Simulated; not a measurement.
# H_i (6-fold void) in BeH2 (Ibam), charge 0, part 2 of 2

How does the lattice of BeH2 (Ibam) respond to H_i (6-fold void) at charge 0, and which states lie at the filling edge? The model is a cell of 72 host atoms with 1 H put in.

Plane-wave PAW DFT, PBEsol; relaxation and single points of a defect supercell.

So far: The starting structure; Relaxing the atoms, PBEsol.

## 3. Single point

Level of this step: plane-wave PAW DFT, PBEsol; single point of a neutral defect supercell on the structure relaxed with PBEsol.

The relaxed structure is kept and the sampling changed to a 2×2×2 shifted mesh. This run also reports how far each state near the gap is spread, and the spin density at the nuclei.

The sampling is now a 2×2×2 shifted mesh.

q0_M1.point/input.yaml

```yaml
crystal:
  checkpoint: "../q0_M1.relax.run"
  host: checkpoint
basis:
  ecutwfc: 420
  xc_grid: 2
hamiltonian:
  xc: pbesol
kpoints:
  mp_grid: { grid: [2, 2, 2], shift: [0.5, 0.5, 0.5] }
magnetization:
  spin_polarized: true
  initial_magnetization: 1
  spin_locking: { lock_magnetization: hard }
scf:
  occupations: { method: fermi_dirac, width: 0.01 }
  max_iter: 80
output:
  forces: true
  eigenvalues: true
  charged_corrections:
    epsilon: [3.63, 3.74, 3.59]
    static_epsilon: [4.37, 5.16, 5.26]
    defect_position: [0.784311, 0.507423, 0.440851]
  eigenstates: { localisation: true }
  populations: true
  efg: {}
  band_densities: [{ bands: [v1, v1] }, { bands: [c1, c1] }]
  write_density: true
  write_potential: true
  volumetric_format: npy
checkpoint:
  read: "../q0_M1.relax.run"
  write: "../q0_M1.point.run"
  compress: false
  write_wavefunctions: false
  write_every: 100000
```

Launch:

```console
$ dft run input.yaml --threads 4 --pin off --max-ram 7536MiB --backend cpu --events-out ev --progress --plain --runs-dir out
```

Numbers of over 12 decimals in the logs are rounded to 6 here.

What it wrote:

```text
[...]
crystal.checkpoint: the structure is that of <dir>, a `relax` run, at its step 11: its result, under pbesol at a charge of 0 e; 73 atoms read, 0 with a starting moment; crystal.structure_sha256 for this input is
[...]
Crystal: 73 atoms, lattice volume = 527.207 Å³
Basis set: ecut = 420 eV, 10305 PW (Γ), exchange–correlation on 160×120×144 points (8 copies of the dense FFT grid, shifted against one another)
Bands: 122, of which v1, the nominal top of the filled ones, is band 49 counted from 1 (48 counted from 0)
Symmetry: 1 space group operations
[...]
k-points: 4 of 8 (time reversal used)
[...]
Stability of the state it starts from, as read at its close in the collinear treatment: not read negative (Ritz values of 1 − χ₀K, real part plus size of imaginary part, from 0.94 to 1.2, by its mixing steps under no symmetry); [...]
Starting moments: Σ|m| = 1 μB on 73 of 73 sites; this step starts from the density that it was given
[...]
iter 1 solved again at ethr=1.81e-6 eV; its pass at ethr=3.10e-3 eV (dr2=1.76e-3 eV) is discarded
[...]
SCF iter   5: F=-2935.489250 eV  HF=-2935.489250 eV  |F-HF|=7.53e-9  |Δ(HF+E_count)|=   2.35e-7  Δρ=5.84e-7 (↑5.68e-7 ↓5.84e-7)  dr2=7.52e-9  dr2_m=2.62e-10  M=1.000 μB ∫|m|=1.071 μB  ethr=1.03e-10  ⟨swp⟩=10.8  Hψ=4700  notcnv=0
SCF 1 converged in 5 iterations: F = -2935.489250 eV  dr2 = 7.52e-9
[...]
SCF converged after 5 iterations
Magnetization: 1.0000 μB (49.0000 up, 48.0000 down)
Absolute magnetization: 1.0725 μB (∫|ρ↑−ρ↓|, with the PAW one-centre terms)
[...]
Per-site moments (μB) at R_I (Å): [(0.00256957, 0.590923), (0.023531, 0.586561), (0.000377561, 0.590321), [... 70 left out ...]
Free energy (F): -2935.489250 eV
[...]
Internal energy: -2935.489250 eV  (E = F + TS)
E sigma→0 (E₀):  -2935.489250 eV
Fermi energy:    1.788714 (↑ 2.976242, ↓ 0.544785) eV
[...]
--- Forces (eV/Å), atoms counted from 1 ---
  atom   1  Be    -0.00461654     0.03059575     0.01573083
  atom   2  Be     0.00197564     0.00352825     0.01480935
  [... 5 atoms left out ...]
  atom   8  Be     0.00659766    -0.01006864    -0.01991152
  [... 6 atoms left out ...]
  atom  15  Be    -0.03038260     0.04041534    -0.04061639
  [... 8 atoms left out ...]
  atom  24  Be    -0.00071475    -0.01488935     0.02442731
  [... 2 atoms left out ...]
  atom  27  H     -0.01189811     0.01174480     0.01099134
  [... 8 atoms left out ...]
  atom  36  H     -0.00809909    -0.00982667     0.00039759
  [... 7 atoms left out ...]
  atom  44  H      0.00835830     0.00337890    -0.00686029
  [... 7 atoms left out ...]
  atom  52  H      0.00404788     0.00465052    -0.00502075
  [... 11 atoms left out ...]
  atom  64  H      0.01094509     0.00453347    -0.00205135
  [... 6 atoms left out ...]
  atom  71  H     -0.00435772     0.00407911     0.01481711
  [... 1 atom left out ...]
  atom  73  H      0.02278328    -0.01911951     0.01694239
  max |Σ_I F_I| component: 1.07e-5 eV/Å
--- PAW observables at the nuclei: V_zz in 10²¹ V/m², potentials from the cell's mean, atoms counted from 1 ---
  [... 14 lines on atoms farther from the defect left out ...]
  atom   8  Be V_zz =    -0.081973   η = 0.1849   by run symmetry: allowed
            electrostatic potential = -236.306526 V   contact ρ = 235.838582 e/Å³   contact ρ_s (e/Å³): all electrons +0.017046, valence +0.017774
  [... 12 lines on atoms farther from the defect left out ...]
  atom  15  Be V_zz =    +0.128823   η = 0.8569   by run symmetry: allowed
[...]
atom  24  Be V_zz =    +0.109717   η = 0.8495   by run symmetry: allowed
[...]
atom  27  H  V_zz =    +1.199018   η = 0.4908   by run symmetry: allowed
[...]
atom  36  H  V_zz =    +1.210022   η = 0.4897   by run symmetry: allowed
[...]
atom  44  H  V_zz =    +1.286165   η = 0.3730   by run symmetry: allowed
[...]
atom  52  H  V_zz =    +1.191907   η = 0.4879   by run symmetry: allowed
[...]
atom  64  H  V_zz =    +1.179009   η = 0.5168   by run symmetry: allowed
[...]
atom  71  H  V_zz =    +0.944855   η = 0.4035   by run symmetry: allowed
[...]
atom  73  H  V_zz =    -0.437400   η = 0.9621   by run symmetry: allowed
[...]
--- Band table (eV; the first three rows and the last of 8) ---
[...]
[... further k-points left out ...]
--- Löwdin populations: 73 sites ---
  site symbol       q [e]    m [muB]
     0     Be      0.5809     0.0019
     1     Be      0.5923     0.0263
  [... 5 atoms left out ...]
     7     Be      0.5815     0.0011
  [... 6 atoms left out ...]
    14     Be      0.5592    -0.0082
  [... 8 atoms left out ...]
    23     Be      0.5695    -0.0068
  [... 2 atoms left out ...]
    26      H      1.5829     0.0014
  [... 8 atoms left out ...]
    35      H      1.5711     0.0106
  [... 7 atoms left out ...]
    43      H      1.5806     0.0354
  [... 7 atoms left out ...]
    51      H      1.5854     0.0003
  [... 11 atoms left out ...]
    63      H      1.5852     0.0009
  [... 6 atoms left out ...]
    70      H      1.4417     0.1548
  [... 1 atom left out ...]
    72      H      1.2798     0.3859
  spilling = 0.063471 (of n_electrons = 97.000000)
--- Band densities, each state counted as filled ---
  window                                       electrons  max residual (eV)  cut levels
  bands: [v1, v1]                    1.000000 + 1.000000             3.4e-4           0
  bands: [c1, c1]                    1.000000 + 1.000000             3.2e-4           0
```

Elapsed: 39 s, on 4 threads of Arm Neoverse V1, shared host; peak memory 1.8 GiB.

Under PBEsol at a 2×2×2 shifted mesh the largest force component on this structure is 0.07 eV/Å.

States next to the filling edge at the first k-point, on the run's own zero (eigenstates.tsv). The participation number counts the atoms that a state is spread over, of 73; bands count from 0.

```tsv
spin	band	energy (eV)	occupation	participation	largest share on	share
down	42	-1.624	1.00	37.3	H43	0.07
down	43	-1.585	1.00	38.4	H52	0.06
down	44	-1.488	1.00	50.1	H61	0.05
down	45	-1.434	1.00	40.7	H57	0.08
down	46	-1.303	1.00	47.7	H45	0.04
down	47	-1.062	1.00	58.3	H57	0.03
down	48	2.214	0.00	9.1	H73	0.25
down	49	4.615	0.00	63.6	H53	0.03
down	50	4.758	0.00	56.6	H58	0.03
down	51	4.831	0.00	69.6	H49	0.02
down	52	4.877	0.00	64.6	H34	0.03
up	43	-1.614	1.00	38.1	H52	0.08
up	44	-1.519	1.00	54.4	H57	0.04
up	45	-1.476	1.00	47.7	H28	0.05
up	46	-1.345	1.00	46.3	H45	0.05
up	47	-1.097	1.00	59.2	H49	0.03
up	48	1.418	1.00	9.2	H73	0.24
up	49	4.594	0.00	64.5	H53	0.03
up	50	4.736	0.00	59.2	H58	0.03
up	51	4.798	0.00	69.3	H27	0.02
up	52	4.853	0.00	65.5	H34	0.03
up	53	5.030	0.00	64.3	Be9	0.03
```

Under PBEsol at the first k-point of a 2×2×2 shifted mesh, the highest filled state is spin up, spread over 9 of 73 atoms, and the lowest empty one, 0.80 eV above it, is spin down, spread over 9 of 73 atoms.

Löwdin populations of the atoms near the centre, and their excess over far atoms of the same element, which can also hold differences between inequivalent host sites (the log counts sites from 0):

```tsv
atom	distance from the centre (Å)	electrons	excess
H73	0.79	1.280	-0.303
Be24	1.80	0.569	-0.009
H64	1.81	1.585	0.002
H36	1.82	1.571	-0.012
H71	1.91	1.442	-0.141
H44	2.00	1.581	-0.002
Be15	2.31	0.559	-0.020
H27	2.32	1.583	0.000
```

The largest moments in the atoms' spheres: H73 0.18, H56 0.08, H71 0.07, H57 0.03, H44 0.02, Be2 0.02 μB.

Contact couplings A = (2/3) μ0 ge μB gN μN ρs / (2S h), for each element's most abundant magnetic isotope:

```tsv
atom	isotope	distance from the centre (Å)	contact spin density (e/Å³)	A (MHz)
H73	1H	0.79	0.959	635.0
H56	1H	2.52	0.400	264.8
H71	1H	1.91	0.330	218.6
H57	1H	3.25	0.139	92.1
H44	1H	2.00	0.109	71.9
H42	1H	3.44	0.0662	43.9
H36	1H	1.82	0.0341	22.6
Be2	9Be	3.19	0.216	-20.1
H70	1H	5.29	0.0191	12.6
H67	1H	3.15	0.0159	10.5
```

Spin density in the bc plane at fractional x = 0.784, through the centre, with atoms of Be and H within 0.45 Å of it.

Ten even steps from '0' (0.00 e/Å³) to '9' (0.29 e/Å³), each cell a mean:
```
000000000000000000000000
000000000000000000000000
000000000000000000000000
000000000000000000000000
000000000000000000000000
000000000000000000000000
000000000000000000000000
000000000000000000000000
000000000000000000000000
000000000000000001110000
000000000000000002420000
000000000000011001320000
000000000000145300000000
000000000000159620000000
000000000000125410000000
000000000000001100000000
000000000000000000000000
000000000000000000000000
000000000000000000000000
000000000000000000000000
000000000000000000000000
000000000000000000000000
000000000000000000000000
000000000000000000000000
```
Columns run along b (8.5 Å), rows up along c (9.6 Å). Atoms in or near the plane, at fractional coordinates: Be at (0.22, 0.39), Be at (0.27, 0.11), H at (0.59, 0.15), H at (0.10, 0.17), H at (0.50, 0.74), H at (0.22, 0.54), H at (0.74, 0.52), H at (0.40, 0.34), H at (0.90, 0.35), H at (0.01, 0.75), H at (0.62, 0.46).

Electrostatic potential energy in the bc plane at fractional x = 0.784, through the centre, with atoms of Be and H within 0.45 Å of it. With pseudopotentials it is smooth inside the atoms' cores, unlike the true potential.

Ten even steps from '0' (-23 eV) to '9' (6 eV), each cell a mean:
```
999887789999998755689999
998876789999999887689999
987656789999999998889999
887546789999999999999999
547767889888778999999998
647888888777778999999998
888999987535789999999999
999999987524789999999999
999999888766789999999999
999986788888899998789999
999940489999999984059999
999851489999998886268999
998754689999975777678999
998500268999961577678999
998400047899986788778899
998620155379999999886489
888875675058999999995278
888998887567899999999888
888999987435789999999999
856888887413656999999999
822765678756611789999999
976730158888854656899999
998740047999987302689999
999874468999997301589999
```
Columns run along b (8.5 Å; values clipped at the 3rd and 97th percentile), rows up along c (9.6 Å). Atoms in or near the plane, at fractional coordinates: Be at (0.22, 0.39), Be at (0.27, 0.11), H at (0.59, 0.15), H at (0.10, 0.17), H at (0.50, 0.74), H at (0.22, 0.54), H at (0.74, 0.52), H at (0.40, 0.34), H at (0.90, 0.35), H at (0.01, 0.75), H at (0.62, 0.46).

Valence density in the bc plane at fractional x = 0.784, through the centre, with atoms of Be and H within 0.45 Å of it. It is the smooth field of the valence electrons, not physical close to the nuclei.

Ten even steps from '0' (0.0 e/Å³) to '9' (1.3 e/Å³), each cell a mean:
```
000123210000000123310000
000135410000000013420000
011124310000000012210000
222112110000110000000001
464211000001331000000001
464210000111331000000001
121100001121110000000000
000000001221100000000000
000000001221000000000000
000023210110000012210000
000149520000000125731000
000149620000011124741000
000123310000023322321000
000111110000025421111000
000110122100013211112100
000111135520000000013421
000011136841000000013531
000000013431000000001211
111000011221110000000000
243210011112343100000000
256311122112498310000000
023211232111256311100000
001111121100012211110000
000011111000000112110000
```
Columns run along b (8.5 Å), rows up along c (9.6 Å). Atoms in or near the plane, at fractional coordinates: Be at (0.22, 0.39), Be at (0.27, 0.11), H at (0.59, 0.15), H at (0.10, 0.17), H at (0.50, 0.74), H at (0.22, 0.54), H at (0.74, 0.52), H at (0.40, 0.34), H at (0.90, 0.35), H at (0.01, 0.75), H at (0.62, 0.46).

From the caveats of place-levels on the PBEsol run of this state at a 2×2×2 shifted mesh, each cut to its opening words:

- charge 0 (1 μB): flagged: stability check not made

## 4. Outcome

```
charge                                                                 : 0
total moment                                                           : 1.00 μB, locked in the input
energy gained in the first finished relaxation of this state as set up : 1.09 eV, from the start as set up
largest displacement from the places given at the start                : 0.79 Å
neighbours of H73                                                      : H 1.35, Be 1.53, Be 1.69, H 1.89, H 2.02, H 2.25, H 2.31 Å
highest filled state at the first k-point                              : spin up, spread over 9 of 73 atoms
lowest empty state at the first k-point                                : 0.80 eV above it, spin down, spread over 9 of 73 atoms
largest contact hyperfine coupling                                     : 635 MHz (1H, H73)
```

In words: At charge 0 the cell relaxes by 1.09 eV from its start (a figure that depends in part on that start) in its first finished relaxation; after the last one (PBEsol) atoms stand up to 0.79 Å from the places given at the start; at the first k-point the highest filled state is spread over 9 of 73 atoms and the lowest empty one lies 0.80 eV above it. place-levels (PBEsol) holds charge 0 at 1 μB, and puts (+1/0) at 3.77 eV (no change of the lowest state) and (0/−1) at 2.92 eV (no change of the lowest state) above the valence top, with a gap of 4.83 eV. The energy fell by 1.086 eV from the randomly displaced start; against the sites as typed, H73 ends farthest off, by 0.79 Å, once the mean shift is taken out. H73 ends 0.79 Å from where it was put, so the defect's name tells the start alone. Limits: the images are only 8.0 Å apart; PBEsol makes the gap too small and tends to spread out bound carriers.

[Logs are printed without paths, hosts, clocks, repeated set-up lines and the standing remarks that a program may print on its own settings, such as how far it seeks lower states.]

[Hosts, paths, dates, database ids (printed as entryN), source tags and the programs' standing remarks are cut or masked in the printed files.]

[A defect's name tells the site on which it was built; relaxed atoms can leave that site.]

[For some hosts the program warned that the k-mesh of the response run may be too coarse for force constants and the static dielectric constant; such warnings are not shown here.]
